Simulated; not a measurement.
# V_Li in LiLaO2 (P2_1/c), charge 0

How does the lattice of LiLaO2 (P2_1/c) respond to V_Li at charge 0, and which states lie at the filling edge? The model is a cell of 64 host atoms with 1 Li taken out.

Method: plane-wave PAW DFT, PBEsol and r2SCAN; relaxation and single points of a defect supercell.

This is a report of a sequence of runs, with most program output left out.

## Step 1: The structure

The cell holds 63 atoms: 15 Li, 16 La and 32 O. Cell: a = 10.981 Å, b = 9.563 Å, c = 10.981 Å, α = 111.2°, β = 111.8°, γ = 111.1°. It derives from LiLaO2 (space group P2_1/c). Nearest the centre at fractional (0.664, 0.676, 0.653): O51 at 1.91 Å, O55 at 1.99 Å, O43 at 2.13 Å, O39 at 2.13 Å, La31 at 2.75 Å, O56 at 2.87 Å, La27 at 2.95 Å, La26 at 3.09 Å.

The host's dielectric constants go in as inputs: (4.50, 4.58, 4.51) for the electrons alone, principal values (19.87, 20.07, 24.42) with the ions, from a response run on this crystal (DFPT, PBEsol) at that run's own cell.

The cell's shortest repeat is 9.6 Å.

The run is spin-polarised, with the moment locked to 1 μB.

## Step 2: Relaxation, PBEsol

Each atom starts 0.05 Å or so off its site in a random direction. Forces are taken at one point at (¼, ¼, ¼). The electron count is odd, so at least one spin is unpaired; this run locks the moment at 1 μB.

A first try with fixed occupations did not converge (118 cycles in all, 3 min). This run has a Fermi–Dirac width of 0.01 eV.

File q0_M1.relax_smeared/input.yaml:

```yaml
crystal:
  lattice:
    - [-7.10172383, 6.15869257, 5.67639954]
    - [4.55785073, -6.15869257, 5.72242795]
    - [7.10172383, 6.15869257, -5.67639954]
  atoms:
    - { symbol: Li, position: [0.33570452, 0.3238903, 0.34722589] }
    - { symbol: Li, position: [0.33570452, 0.8238903, 0.84722589] }
    - { symbol: Li, position: [0.83570452, 0.3238903, 0.84722589] }
    - { symbol: Li, position: [0.83570452, 0.8238903, 0.34722589] }
    - { symbol: Li, position: [0.02333559, 0.4261097, 0.26181421] }
    - { symbol: Li, position: [0.02333559, 0.9261097, 0.76181421] }
    - { symbol: Li, position: [0.52333559, 0.4261097, 0.76181421] }
    - { symbol: Li, position: [0.52333559, 0.9261097, 0.26181421] }
[... 52 atom lines left out ...]
    - { symbol: O, position: [0.21369119, 0.43499896, 0.35171625] }
    - { symbol: O, position: [0.21369119, 0.93499896, 0.85171625] }
    - { symbol: O, position: [0.71369119, 0.43499896, 0.85171625] }
    - { symbol: O, position: [0.71369119, 0.93499896, 0.35171625] }
  supercell: [1, 1, 1]
  defects: [{ vacancy: 11 }]
basis:
  ecutwfc: 420
  xc_grid: 2
hamiltonian:
  xc: pbesol
kpoints:
  mp_grid: { grid: [1, 1, 1], shift: [0.25, 0.25, 0.25] }
magnetization:
  spin_polarized: true
  initial_magnetization: 1
  spin_locking: { lock_magnetization: hard }
scf:
  occupations: { method: fermi_dirac, width: 0.01 }
  max_iter: 100
output:
  forces: true
  charged_corrections:
    epsilon: [4.5, 4.58, 4.51]
    static_epsilon: [[20.94, 0.0, 1.74], [0.0, 19.87, 0.0], [1.74, 0.0, 23.55]]
relax:
  f_tol: 0.02
  max_steps: 80
  random_displacement: { amplitude: 0.05, seed: 2519 }
checkpoint:
  write: "../q0_M1.relax_smeared.run"
  compress: false
  write_wavefunctions: true
  write_every: 100000
```

Run with:

```bash
$ dft run input.yaml --threads 4 --pin off --max-ram 7536MiB --backend cpu --events-out ev --progress --plain --runs-dir out
```

Wall time 7.5 min (4 threads of Arm Neoverse V1, shared host); peak memory 2.6 GiB; 29 min of CPU time.

Relaxation path:

```
step  energy less that of the first step (eV)  largest force component (eV/Å)
   1                                   0.0000                          1.4463
   2                                  -0.8755                          0.6984
   3                                  -1.1699                          0.1481
   4                                  -1.2138                          0.1234
   5                                  -1.2253                          0.0817
   6                                  -1.2279                          0.0379
   7                                  -1.2309                          0.0324
   8                                  -1.2302                          0.0540
   9                                  -1.2340                          0.0144
  10                                  -1.2336                          0.0290
  11                                  -1.2344                          0.0105
```

Relaxation steps 8, 10 were tried and not accepted.

The atoms that moved most (Å, from the sites as typed, ahead of the random displacement, the mean shift of all atoms taken out):

```
atom      dx      dy      dz  length
 Li7  -0.160   0.058  -0.501   0.529
La31  -0.080  -0.246  -0.047   0.263
 O51  -0.071  -0.160   0.156   0.234
 O39   0.200   0.000   0.017   0.200
 O55  -0.142   0.135   0.006   0.196
La27   0.131   0.017  -0.023   0.134
Li13  -0.018  -0.058   0.098   0.116
 O43   0.054   0.025   0.093   0.110
```

The largest force component ends at 0.0105 eV/Å, within the tolerance of 0.02 eV/Å. The energy fell by 1.23 eV, counted from the randomly displaced start.

The atoms nearest to the centre after the run:

```
atom  distance (Å)
 O51         2.124
 O55         2.189
 O43         2.234
 O39         2.284
La31         2.494
La27         2.819
 O56         2.954
La26         3.087
```

## Step 3: Single point

The relaxed structure is kept and the sampling changed to a 2×2×2 shifted mesh. This run also reports how far each state near the gap is spread, and the spin density at the nuclei.

The sampling is now a 2×2×2 shifted mesh.

File q0_M1.point/input.yaml:

```yaml
crystal:
  checkpoint: "../q0_M1.relax_smeared.run"
  host: checkpoint
basis:
  ecutwfc: 420
  xc_grid: 2
hamiltonian:
  xc: pbesol
kpoints:
  mp_grid: { grid: [2, 2, 2], shift: [0.5, 0.5, 0.5] }
magnetization:
  spin_polarized: true
  initial_magnetization: 1
  spin_locking: { lock_magnetization: hard }
scf:
  occupations: { method: fermi_dirac, width: 0.01 }
  max_iter: 100
output:
  forces: true
  eigenvalues: true
  charged_corrections:
    epsilon: [4.5, 4.58, 4.51]
    static_epsilon: [[20.94, 0.0, 1.74], [0.0, 19.87, 0.0], [1.74, 0.0, 23.55]]
    defect_position: [0.664295, 0.67611, 0.652774]
  eigenstates: { localisation: true }
  populations: true
  efg: {}
checkpoint:
  read: "../q0_M1.relax_smeared.run"
  write: "../q0_M1.point.run"
  compress: false
  write_wavefunctions: false
  write_every: 100000
```

Run time: 3.8 min. Hardware: 4 threads; peak memory 4.7 GiB; 14 min of CPU time.

Under PBEsol at a 2×2×2 shifted mesh the largest force component on this structure is 0.09 eV/Å.

From eigenstates.tsv, first k-point; energies on the run's zero. The participation number counts the atoms that a state is spread over, of 63; bands count from 0.

```
spin  band  energy (eV)  occupation  participation  largest share on  share
down   200        8.230        1.00           26.0               O58   0.10
down   201        8.270        1.00           35.8               O42   0.05
down   202        8.302        1.00           31.2               O39   0.06
down   203        8.318        1.00           28.2               O51   0.10
down   204        8.352        1.00           20.5               O43   0.14
down   205        8.444        0.80           32.2               O47   0.05
down   206        8.509        0.01           24.4               O49   0.08
down   207       12.616        0.00           36.9              La24   0.06
down   208       12.658        0.00           40.2              La20   0.05
down   209       12.678        0.00           36.7              La28   0.06
down   210       12.732        0.00           40.0              La26   0.05
  up   201        8.225        1.00           36.1               O60   0.05
  up   202        8.252        1.00           28.2               O63   0.09
  up   203        8.262        1.00           32.5               O57   0.08
  up   204        8.292        1.00           27.5               O43   0.10
  up   205        8.387        1.00           32.4               O58   0.06
  up   206        8.417        1.00           30.3               O63   0.06
  up   207       12.614        0.00           36.9              La24   0.06
  up   208       12.656        0.00           40.1              La20   0.05
  up   209       12.676        0.00           37.0              La28   0.06
  up   210       12.729        0.00           40.0              La26   0.05
  up   211       12.819        0.00           31.8              La18   0.08
```

Valence electrons by atom (Löwdin), nearest atoms first, with the excess over far atoms of the same element, which can also hold differences between inequivalent host sites (the log counts sites from 0):

```
atom  distance from the centre (Å)  electrons  excess
 O51                          2.12      6.612  -0.084
 O55                          2.19      6.636  -0.060
 O43                          2.23      6.579  -0.117
 O39                          2.28      6.516  -0.181
La31                          2.49     10.128  -0.117
La27                          2.82     10.179  -0.066
 O56                          2.95      6.707   0.010
La26                          3.09     10.220  -0.025
```

The largest moments in the atoms' spheres: O46 0.06, O49 0.06, O38 0.05, O51 0.05, O44 0.05, O32 0.04 μB.

Contact couplings A = (2/3) μ0 ge μB gN μN ρs / (2S h), for each element's most abundant magnetic isotope:

```
atom  isotope  distance from the centre (Å)  contact spin density (e/Å³)  A (MHz)
La19    139La                          3.17                      -0.0906     -8.5
La20    139La                          4.61                      -0.0748     -7.1
La27    139La                          2.82                      -0.0737     -7.0
La22    139La                          3.62                      -0.0635     -6.0
La17    139La                          5.44                      -0.0578     -5.5
La30    139La                          5.72                      -0.0531     -5.0
La31    139La                          2.49                      -0.0530     -5.0
La25    139La                          6.46                      -0.0499     -4.7
La24    139La                          5.36                      -0.0478     -4.5
La23    139La                          4.58                      -0.0402     -3.8
```

## Step 4: Single point, r2SCAN

r2SCAN on the same structure is run to see how far the result rests on the functional, though not on the errors that semilocal functionals share; the sampling changes too, to one point at (¼, ¼, ¼), so differences hold both changes.

The sampling is now one point at (¼, ¼, ¼).

File q0_M1.r2scan/input.yaml:

```yaml
crystal:
  checkpoint: "../q0_M1.relax_smeared.run"
  host: checkpoint
basis:
  ecutwfc: 500
  xc_grid: 2
hamiltonian:
  xc: r2scan
kpoints:
  mp_grid: { grid: [1, 1, 1], shift: [0.25, 0.25, 0.25] }
magnetization:
  spin_polarized: true
  initial_magnetization: 1
  spin_locking: { lock_magnetization: hard }
scf:
  occupations: { method: fermi_dirac, width: 0.01 }
  max_iter: 100
output:
  forces: true
  eigenvalues: true
  charged_corrections:
    epsilon: [4.5, 4.58, 4.51]
    static_epsilon: [[20.94, 0.0, 1.74], [0.0, 19.87, 0.0], [1.74, 0.0, 23.55]]
    defect_position: [0.664295, 0.67611, 0.652774]
checkpoint:
  write: "../q0_M1.r2scan.run"
  compress: false
  write_wavefunctions: false
  write_every: 100000
```

Run time: 2.3 min. Hardware: 4 threads; peak memory 3.6 GiB.

Under r2SCAN at one point at (¼, ¼, ¼) the largest force component on this structure is 0.16 eV/Å, so it isn't at rest in these settings. Filled and empty levels lie 0.06 eV apart, against 0.04 eV under PBEsol at the same k-points.

The largest moments in the atoms' spheres: O49 0.09, O46 0.08, O51 0.07, O44 0.06, O38 0.06, O36 0.05 μB.

From the caveats of place-levels on the PBEsol run of this state at a 2×2×2 shifted mesh, each cut to its opening words:

- charge 0 (1 μB): its displacements don't fall off away from the defect: farther atoms stand 0.042 Å off the host's places
- charge 0 (1 μB): its moments are held at its close (magnetization.spin_locking), by a field of 0.032 eV a Bohr magneton, and its energy and levels are of the state that this [...]

## Step 5: Summary of results

| Property | Result |
| --- | --- |
| charge | 0 |
| total moment | 1.00 μB, locked in the input |
| energy gained in the first finished relaxation of this state as set up | 1.23 eV, from the randomly displaced start |
| largest displacement from the ideal sites (PBEsol) | 0.53 Å |
| atoms nearest to the centre (PBEsol) | O 2.12, O 2.19, O 2.23, O 2.28, La 2.49, La 2.82 Å |
| states at the filling edge | filled in part |
| largest moment in an atom's sphere | 0.06 μB on O46; 1 other comes within a tenth of that |
| largest moment in an atom's sphere | 0.09 μB on O49; 1 other comes within a tenth of that |

At charge 0 the cell relaxes by 1.23 eV from its start (a figure that depends in part on that start) in its first finished relaxation; after the last one (PBEsol) atoms stand up to 0.53 Å from the ideal sites. place-levels (PBEsol) holds charge 0 at 1 μB, and puts (+1/0) at 0.00 eV (with band filling) and (0/−1) at 0.00 eV above the valence top, with a gap of 3.74 eV. The energy fell by 1.234 eV from the randomly displaced start; against the sites as typed, Li7 ends farthest off, by 0.53 Å, once the mean shift is taken out. Under PBEsol at a 2×2×2 shifted mesh, some levels at the filling edge are filled in part, under a smearing of 0.01 eV. Under PBEsol the spin or a carrier reads as spread out; as far as it is, those hyperfine couplings shrink as the cell grows and aren't those of a centre alone. Fixed occupations did not converge here, and a width of 0.01 eV did. What this leaves open: PBEsol makes the gap too small and tends to spread out bound carriers; spin–orbit coupling, which can matter with heavy atoms, is left out.

[Logs are printed without paths, hosts, clocks, repeated set-up lines and the standing remarks that a program may print on its own settings, such as how far it seeks lower states.]

[Hosts, paths, dates, database ids (printed as entryN), source tags and the programs' standing remarks are cut or masked in the printed files.]

[A defect's name tells the site on which it was built; relaxed atoms can leave that site.]

[For some hosts the program warned that the k-mesh of the response run may be too coarse for force constants and the static dielectric constant; such warnings are not shown here.]
